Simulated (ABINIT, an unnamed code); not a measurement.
# RbCl (Pm-3m): G0W0 with ABINIT, start to end, part 3 of 3

Aim: the G0W0 gap of RbCl (Pm-3m) on LDA, step by step.

ABINIT 10.8.3.22 (patched build); LDA and many-body steps on it, plane waves. Known limits of the many-body steps: not at the basis limit; no spin-orbit coupling; coarse k mesh.

So far. Step 4 (Empty states on the mesh, 2×2×2 mesh, 41 bands): On this mesh the gap is 4.523 eV. Step 5 (Screening, 2×2×2 mesh, 37 bands, screening to 98 eV): Local fields lower ε∞ by 14 %. On a Γ-centred mesh this coarse the value itself is usually too large, while a short band sum pulls it down.

### 6. Self-energy, 2×2×2 mesh, 37 bands, screening to 98 eV

The self-energy is evaluated for the states that the input lists, and the levels follow from it, in one-shot runs by the linearised quasiparticle equation.

This step: G0W0 on LDA, plane waves, norm-conserving pseudopotentials.

Contents of run.abi:

```
acell 3*1.0 Angstrom
rprim 
  3.935970510000 0.000000000000 0.000000000000
  0.000000000000 3.935970510000 0.000000000000
  0.000000000000 0.000000000000 3.935970510000
ntypat 2
znucl 37 17
natom 2
typat 1 2
xred 
  0.000000000000 0.000000000000 0.000000000000
  0.500000000000 0.500000000000 0.500000000000
pp_dirpath "pseudos"
pseudos "Rb.upf, Cl.upf"
ecut 24
ngkpt 2 2 2
nshiftk 1
shiftk 0 0 0
kptopt 1
chksymbreak 0
istwfk *1
occopt 1
irdwfk 1
optdriver 4
nband 37
gwcalctyp 0
ecutsigx 24
symsigma 1
nkptgw 2
kptgw 
  0.5000000000 0.5000000000 0.0000000000
  0.0000000000 0.0000000000 0.0000000000
bdgw 
  6 10
  6 11
ecuteps 3.6
irdscr 1
ppmodel 1
indata_prefix "in"
outdata_prefix "out"
tmpdata_prefix "tmp"
```

Launch:

```bash
$ abinit run.abi > log
```

Numbers of over 12 decimals in the logs are rounded to 6 here.

The log of the run:

```text
.Version 10.8.3.22 of ABINIT. v10.8.2 released Aug 2026.

 Symmetries : space group Pm -3 m (#221); Bravais cP (primitive cubic)
[... echo of the input left out ...]
== DATASET  1 ==================================================================
-   mpi_nproc: 1, omp_nthreads: -1 (-1 if OMP is not activated)

--- !DatasetInfo
iteration_state: {dtset: 1, }
dimensions: {natom: 2, nkpt: 4, mband: 37, nsppol: 1, nspinor: 1, nspden: 1, mpw: 2360, }
cutoff_energies: {ecut:  24.0, pawecutdg:  -1.0, }
electrons: {nelect:   1.60000000E+01, charge:   0.00000000E+00, occopt:   1.00000000E+00, tsmear:   1.00000000E-02, }

 SIGMA: Calculation of the GW corrections

 Based on a program developped by R.W. Godby, V. Olevano, G. Onida, and L. Reining.
 Incorporated in ABINIT by V. Olevano, G.-M. Rignanese, and M. Torrent.
.Using double precision arithmetic ; gwpc =  8

[... cell and pseudopotentials left out ...]
--------------------------------------------------------------------------------

 ==== K-mesh for the wavefunctions ====
 Number of points in the irreducible wedge :     4
[... list of points left out ...]
 Together with 48 symmetry operations and time-reversal symmetry
 yields     8 points in the full Brillouin Zone.

 ==== Q-mesh for screening function ====
 Number of points in the irreducible wedge :     4
[... list of points left out ...]
 Together with 48 symmetry operations and time-reversal symmetry
 yields     8 points in the full Brillouin Zone.

 vcoul_init : cutoff-mode = AUXILIARY_FUNCTION
 q-points for optical limit:   1
     1)      0.000010    0.000020    0.000030
 setmesh: FFT mesh size selected  =    36x   36x   36
          total number of points  =        46656

 Number of electrons calculated from density =   16.0000; Expected =   16.0000
 average of density, n =  0.038884
 r_s =    1.8311
 omega_plasma =   19.0213 [eV]

 === KS Band Gaps ===
  >>>> For spin  1
   Minimum direct gap =   4.6201 [eV], located at k-point      :   0.0000  0.0000  0.0000
   Fundamental gap    =   4.5235 [eV], Top of valence bands at :   0.5000  0.5000  0.0000
                                       Bottom of conduction at :   0.0000  0.0000  0.0000
 SIGMA fundamental parameters:
 PLASMON POLE MODEL  1
 number of plane-waves for SigmaX                 2325
 number of plane-waves for SigmaC and W            147
 number of plane-waves for wavefunctions          2325
 number of bands                                    37
 number of independent spin polarizations            1
 number of spinorial components                      1
 number of k-points in IBZ                           4
 number of q-points in IBZ                           4
 number of symmetry operations                      48
 number of k-points in BZ                            8
 number of q-points in BZ                            8
 number of frequencies for dSigma/dE                 9
 frequency step for dSigma/dE [eV]                0.25
 number of omega for Sigma on real axis              0
 max omega for Sigma on real axis  [eV]           0.00
 zcut for avoiding poles [eV]                     0.10

 EPSILON^-1 parameters (SCR file):
 dimension of the eps^-1 matrix on file            147
 dimension of the eps^-1 matrix used               147
 number of plane-waves for wavefunctions          2325
 number of bands                                    37
 number of q-points in IBZ                           4
 number of frequencies                               2
 number of real frequencies                          1
 number of imag frequencies                          1

 matrix elements of self-energy operator (all in [eV])

 Perturbative Calculation

--- !SelfEnergy_ee
iteration_state: {dtset: 1, }
kpoint     : [   0.500,    0.500,    0.000, ]
spin       : 1
KS_gap     :    5.838
QP_gap     :    8.761
Delta_QP_KS:    2.923
data: !SigmaeeData |
     Band     E0 <VxcDFT>   SigX SigC(E0)      Z dSigC/dE  Sig(E)    E-E0       E
        6  -1.325 -13.412 -17.767   2.800   0.803  -0.245 -14.661  -1.249  -2.574
        7  -1.325 -13.412 -17.767   2.800   0.803  -0.245 -14.661  -1.249  -2.574
        8  -0.461 -14.135 -18.527   2.883   0.803  -0.245 -15.348  -1.212  -1.673
        9   5.377  -8.187  -3.322  -2.875   0.860  -0.162  -6.476   1.711   7.088
       10   6.177  -8.822  -3.834  -2.840   0.859  -0.164  -6.976   1.846   8.023

--- !SelfEnergy_ee
iteration_state: {dtset: 1, }
kpoint     : [   0.000,    0.000,    0.000, ]
spin       : 1
KS_gap     :    4.620
QP_gap     :    7.367
Delta_QP_KS:    2.747
data: !SigmaeeData |
     Band     E0 <VxcDFT>   SigX SigC(E0)      Z dSigC/dE  Sig(E)    E-E0       E
        6  -0.557 -14.071 -18.435   2.861   0.804  -0.243 -15.280  -1.208  -1.766
        7  -0.557 -14.071 -18.435   2.861   0.804  -0.243 -15.280  -1.208  -1.766
        8  -0.557 -14.071 -18.435   2.861   0.804  -0.243 -15.280  -1.208  -1.766
        9   4.063  -8.425  -3.597  -3.034   0.858  -0.166  -6.887   1.539   5.601
       10   5.467  -8.181  -3.334  -2.786   0.861  -0.162  -6.407   1.774   7.241
       11   5.467  -8.181  -3.334  -2.786   0.861  -0.162  -6.407   1.774   7.241

== END DATASET(S) ==============================================================
================================================================================

 -outvars: echo values of variables after computation  --------
           etotal      0.0000000000E+00
            nband          37
             nkpt           4
          spgroup         221
 [... the other variables as echoed above ...]

 Calculation completed.
```

This step gave:

| Item | Value |
| --- | --- |
| G0W0 gap on the points computed | 7.274 eV |
| starting gap on the mesh | 4.523 eV |
| k of the valence top | 0.5, 0.5, 0 |
| k of the conduction bottom | 0, 0, 0 |
| Z at the valence top | 0.803 |
| Z at the conduction bottom | 0.858 |
| least direct G0W0 gap on the computed points | 7.367 eV |

The gap on the mesh goes from 4.52 eV to 7.27 eV, a correction of +2.75 eV.

Limits: finite bands, cutoff and mesh; no spin-orbit coupling; coarse k mesh. v1 is the top filled band, c1 the lowest empty one. Levels before and after the correction, in eV, zero at the valence-band top of each column:

```csv
,conduction bottom,valence top
Kohn-Sham,4.52,0.00
G0W0,7.27,0.00
```

```csv
,level,energy (eV)
Kohn-Sham,(0.5 0.5 0) v3-v2,-0.864
Kohn-Sham,(0.5 0.5 0) v1,0.000
Kohn-Sham,(0.5 0.5 0) c1,5.837
Kohn-Sham,(0.5 0.5 0) c2,6.638
Kohn-Sham,Γ v3-v1,-0.097
Kohn-Sham,Γ c1,4.523
Kohn-Sham,Γ c2-c3,5.927
G0W0,(0.5 0.5 0) v3-v2,-0.901
G0W0,(0.5 0.5 0) v1,0.000
G0W0,(0.5 0.5 0) c1,8.761
G0W0,(0.5 0.5 0) c2,9.696
G0W0,Γ v3-v1,-0.093
G0W0,Γ c1,7.274
G0W0,Γ c2-c3,8.914
```

### 8. What came out

| Item | Value |
| --- | --- |
| LDA gap | 4.52 eV, indirect |
| G0W0 gap on the mesh | 7.27 eV |
| GW settings | 2×2×2 mesh, 37 bands, screening to 98 eV, Godby-Needs plasmon pole |
| known limits | not at the basis limit; no spin-orbit coupling; coarse k mesh |

In words: G0W0 moves the gap on the mesh from 4.52 eV to 7.27 eV (+2.75 eV), with Z of 0.80 and 0.86 at the edges. Local fields lower the RPA ε∞ on this mesh from 3.58 to 3.09; a Γ-centred mesh this coarse tends to raise both, most where the direct gap is narrow, while a short band sum lowers them. Only 2 of the mesh's irreducible points were corrected, so a valley elsewhere could overtake. The dearest step here is «bands along the symmetry lines». Bands and cutoff are finite, so the gap is not at the basis limit. The miss can reach some tenths of an eV and take either sign; the mesh is an error of its own. In the G0W0 run levels were corrected at 2 k points alone, so a gap called «on the mesh» is the least over those, and an edge elsewhere would be missed. The 2×2×2 mesh is coarse for this cell, which bears on the long-range parts of exchange and screening. The many-body steps are scalar-relativistic: spin-orbit coupling is not in them.

[Paths, hosts, dates, memory and timing lines, banners, echoed tables and standing remarks are left out of the program output.]

[Logs are printed without paths, hosts, clocks, repeated set-up lines and the standing remarks that a program may print on its own settings, such as how far it seeks lower states.]

[Runs of the session that timed out or met a known fault of the program may be left out.]

[Hosts, paths, dates, database ids (printed as entryN), source tags and the programs' standing remarks are cut or masked in the printed files.]

[G0W0 gaps are taken among the corrected bands and points alone; a level outside them can change the order at an edge.]

[Where the unnamed code stands beside ABINIT at settings called matched, ABINIT's density can come from a denser mesh and the files from another edition; pairs whose starting gaps differed by over 0.03 eV were left out, so agreement reads better than it is.]
